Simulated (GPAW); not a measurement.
# RbCaH3 (Pm-3m): changed settings of a GW run in GPAW

A base run on RbCaH3 (Pm-3m), then changed inputs.

Calculated with GPAW 26.7.0; LDA and many-body steps on it, plane waves.

## (1) The structure

It takes space group Pm-3m (No. 221, cubic). Conventional cell: a = 4.547 Å, b = 4.547 Å, c = 4.547 Å, α = 90.00°, β = 90.00°, γ = 90.00°. Nearest to Rb lie 12 H at 3.22 Å. Ca has 6 H at 2.27 Å nearest. Nearest to H lie 2 Ca at 2.27 Å and 8 H at 3.22 Å and 4 Rb at 3.22 Å. Farther neighbours are not listed.

Structure file:

```xyz
5
Lattice="4.5470 0.0000 0.0000 0.0000 4.5470 0.0000 0.0000 0.0000 4.5470" Properties=species:S:1:pos:R:3 pbc="T T T"
Rb    0.0000    0.0000    0.0000
Ca    2.2735    2.2735    2.2735
H     0.0000    2.2735    2.2735
H     2.2735    0.0000    2.2735
H     2.2735    2.2735    0.0000
```

The cell and positions come from the Crystallography Open Database and are kept as given unless a step says otherwise.

## (2) Base

This step: GPAW 26.7.0; G0W0 on LDA, plane waves, PAW.

Now the one-shot GW correction: screening in the RPA, then the self-energy of the levels asked for.

run.py reads:

```python
import json
import numpy as np
from gpaw.mpi import world
from gpaw.response.g0w0 import G0W0

gw = G0W0('full.gpw',
    filename='gw',
    kpts=[0, 7],
    bands=(9, 13),
    ecut=39,
    nbands=51,
    integrate_gamma='WS',
    ppa=True)
gw.calculate()
res = {mode: {k: v for k, v in r.items() if k != 'sigma_eskwn'}
       for mode, r in gw.all_results.items()}

if world.rank == 0:
    with open('result.json', 'w') as f:
        json.dump(res, f, default=lambda x: x.tolist())
```

Launch:

```sh
mpirun -n 4 gpaw python run.py
```

Numbers of over 12 decimals in the logs are rounded to 6 here.

What it wrote:

```text
Using integrator: PointIntegrator
FrequencyGridDescriptor(from 0.000+0.000j to 0.000+27.211j eV, 2 points)
Nonperiodic BCs:  [False False False]
Using integrator: PointIntegrator
FrequencyGridDescriptor(from 0.000+0.000j to 0.000+27.211j eV, 2 points)
Nonperiodic BCs:  [False False False]
  ___  _ _ _
 |   || | | |
 | | || | | |
 |__ ||_____|
 |___|

BZ k-points: Symmetries present (total): 48

  [... matrices ...]
64 k-points: 4 x 4 x 4 Monkhorst-Pack grid + [1/8,1/8,1/8]
10 k-points in the irreducible part of the Brillouin zone
       k-points in crystal coordinates                weights
   0:     0.00000000    0.00000000    0.00000000          1/64
   1:     0.25000000    0.00000000    0.00000000          6/64
   2:     0.25000000    0.25000000    0.00000000         12/64
   3:     0.25000000    0.25000000    0.25000000          8/64
   4:     0.50000000    0.00000000    0.00000000          3/64
   5:     0.50000000    0.25000000    0.00000000         12/64
   6:     0.50000000    0.25000000    0.25000000         12/64
   7:     0.50000000    0.50000000    0.00000000          3/64
   8:     0.50000000    0.50000000    0.25000000          6/64
   9:     0.50000000    0.50000000    0.50000000          1/64

Distributing spins, k-points and bands (1 x 2 x 4) over 4 processes
Number of blocks: 1

Quasi particle states:
k-points (IBZ indices): [0, 7]
Band range: (9, 13)
  [... matrices ...]
Computational parameters:
Plane wave cut-off: 39 eV
Number of bands: 51
Coulomb cutoff: None
Broadening: 0.1 eV

fxc modes: GW
Kernel: RPA
Using Godby-Needs plasmon-pole approximation:
  Fitting energy: i*E0, E0 = 1.000 Hartree
Summing all q:

Calculating screened Coulomb potential
No Coulomb truncation
FrequencyGridDescriptor(from 0.000+0.000j to 0.000+27.211j eV, 2 points)
Removing empty qpoint cache files...

Calculating chi0 body with:
    Ground state adapter containing:
    Number of spins: 1
    Number of kpoints: 64
    Number of irreducible kpoints: 10
    Number of completely occupied states: 11
    Number of partially occupied states: 11
    Occupied states memory: 3.303726 M / cpu

    Linear response parametrization:
    q_c: [0.0, 0.0, 0.0]
    Number of frequency points: 2
    Planewave cutoff: 39.0
    Number of bands: 51
    Number of planewaves: 57
    Broadening (eta): 1e-06
    comm.size: 4
    kncomm.size: 4
    blockcomm.size: 1

    Memory estimate of potentially large arrays:
        chi0_wGG: 0.099152 M / cpu
Integrating chi0 body.

Symmetries of q_c:
    Direct symmetries (Uq -> q): 48
    Indirect symmetries (TUq -> q): 0
In total 48 allowed symmetries.

  [... matrices ...]
10 groups of equivalent kpoints. 84.375% reduction.

Integral kind: response function
Integrating chi0 head and wings.

Symmetries of q_c:
    Direct symmetries (Uq -> q): 48
    Indirect symmetries (TUq -> q): 0
In total 48 allowed symmetries.

  [... matrices ...]
10 groups of equivalent kpoints. 84.375% reduction.

Integral kind: response function wings

Calculating chi0 body with:
    Ground state adapter containing:
    Number of spins: 1
    Number of kpoints: 64
    Number of irreducible kpoints: 10
    Number of completely occupied states: 11
    Number of partially occupied states: 11
    Occupied states memory: 3.303726 M / cpu

[... the further q-points ...]

Results:
f:      Occupation numbers
eps:     KS-eigenvalues [eV]
vxc:     KS vxc [eV]
exx:     Exact exchange [eV]
sigma:   Self-energies [eV]
dsigma:  Self-energy derivatives
Z:       Renormalization factors
qp:      QP-energies [eV]

k-point 0 (0): (0.000, 0.000, 0.000)                GW
band       f     eps     vxc     exx   sigma  dsigma       Z      qp
                                                                   GW
   9   1.000  -0.024 -10.814 -14.186   2.239  -0.263   0.792  -0.921
  10   1.000  -0.024 -10.814 -14.186   2.239  -0.263   0.792  -0.921
  11   0.000   6.217 -14.416  -6.720  -4.066  -0.254   0.797   9.111
  12   0.000   6.217 -14.416  -6.720  -4.066  -0.254   0.797   9.110

k-point 1 (7): (0.500, 0.500, 0.000)                GW
band       f     eps     vxc     exx   sigma  dsigma       Z      qp
                                                                   GW
   9   1.000   0.318 -11.053 -14.636   2.208  -0.250   0.800  -0.781
  10   1.000   0.318 -11.053 -14.636   2.208  -0.250   0.800  -0.781
  11   0.000   3.268  -9.274  -4.402  -3.076  -0.191   0.840   4.776
  12   0.000   5.164 -11.934  -5.466  -3.633  -0.221   0.819   7.485
```

Wall time 25 s (4 MPI ranks of Arm Neoverse V1, shared host); peak memory 1.4 GiB; 98 s of CPU time.

This step gave:

- G0W0 gap on the points computed: 5.557 eV
- least direct G0W0 gap on the computed points: 5.557 eV
- Z at the valence top: 0.7998
- Z at the conduction bottom: 0.8395
- starting gap on the mesh: 2.949 eV
- k of the valence top: 0.5, 0.5, 0
- k of the conduction bottom: 0.5, 0.5, 0

The gap on the mesh goes from 2.95 eV to 5.56 eV, a correction of +2.61 eV.

## (3) Point outside the list

run.py, as its differences from that of step 2:

```diff
@@ -7,6 +7,6 @@
     filename='gw',
-    kpts=[0, 7],
+    kpts=[15],
     bands=(9, 13),
-    ecut=39,
-    nbands=51,
+    ecut=52,
+    nbands=80,
     integrate_gamma='WS',
```

Launch:

```sh
mpirun -n 4 gpaw python run.py
```

What it wrote:

```text
Using integrator: PointIntegrator
FrequencyGridDescriptor(from 0.000+0.000j to 0.000+27.211j eV, 2 points)
Nonperiodic BCs:  [False False False]
Using integrator: PointIntegrator
FrequencyGridDescriptor(from 0.000+0.000j to 0.000+27.211j eV, 2 points)
Nonperiodic BCs:  [False False False]
  ___  _ _ _
 |   || | | |
 | | || | | |
 |__ ||_____|
 |___|

--- the script ended with ---
IndexError: index 15 is out of bounds for axis 0 with size 10
```

Wall time 13 s (4 MPI ranks); peak memory 0.58 GiB.

The run stopped with an error after 13 s.

The program's words: IndexError: index 15 is out of bounds for axis 0 with size 10

The fault put into this input: point outside the list.

## (4) Side by side

Times are wall times on 4 MPI ranks of Arm Neoverse V1, shared host, good to a factor of about two.

```
 run   mesh  bands  screening cutoff (eV)  DFT gap (eV)  gap on the mesh (eV)  direct (eV)  time
base  4×4×4     51                     39         2.949                 5.557        5.557  25 s
```

## (5) Results

```
base         : 5.557 eV
known limits : not at the basis limit; no spin-orbit coupling
```

**Reading.** Bands and cutoff are finite, so the gap is not at the basis limit. The miss can reach some tenths of an eV and take either sign; the mesh is an error of its own. These stock PAW sets were not made for GW. In the G0W0 run levels were corrected at 2 k points alone, so a gap called «on the mesh» is the least over those, and an edge elsewhere would be missed. Mesh or cutoff lie under what a gap needs, so these runs test behaviour and cost; their gaps are not to be quoted. This is the ideal cubic cell; many perovskites, halides above all, are cubic only on average, and local tilts or off-centring can widen the gap. The many-body steps are scalar-relativistic: spin-orbit coupling is not in them.

[Paths, hosts, dates, memory and timing lines, banners, echoed tables and standing remarks are left out of the program output.]

[Logs are printed without paths, hosts, clocks, repeated set-up lines and the standing remarks that a program may print on its own settings, such as how far it seeks lower states.]

[Runs of the session that timed out or met a known fault of the program may be left out.]

[Hosts, paths, dates, database ids (printed as entryN), source tags and the programs' standing remarks are cut or masked in the printed files.]
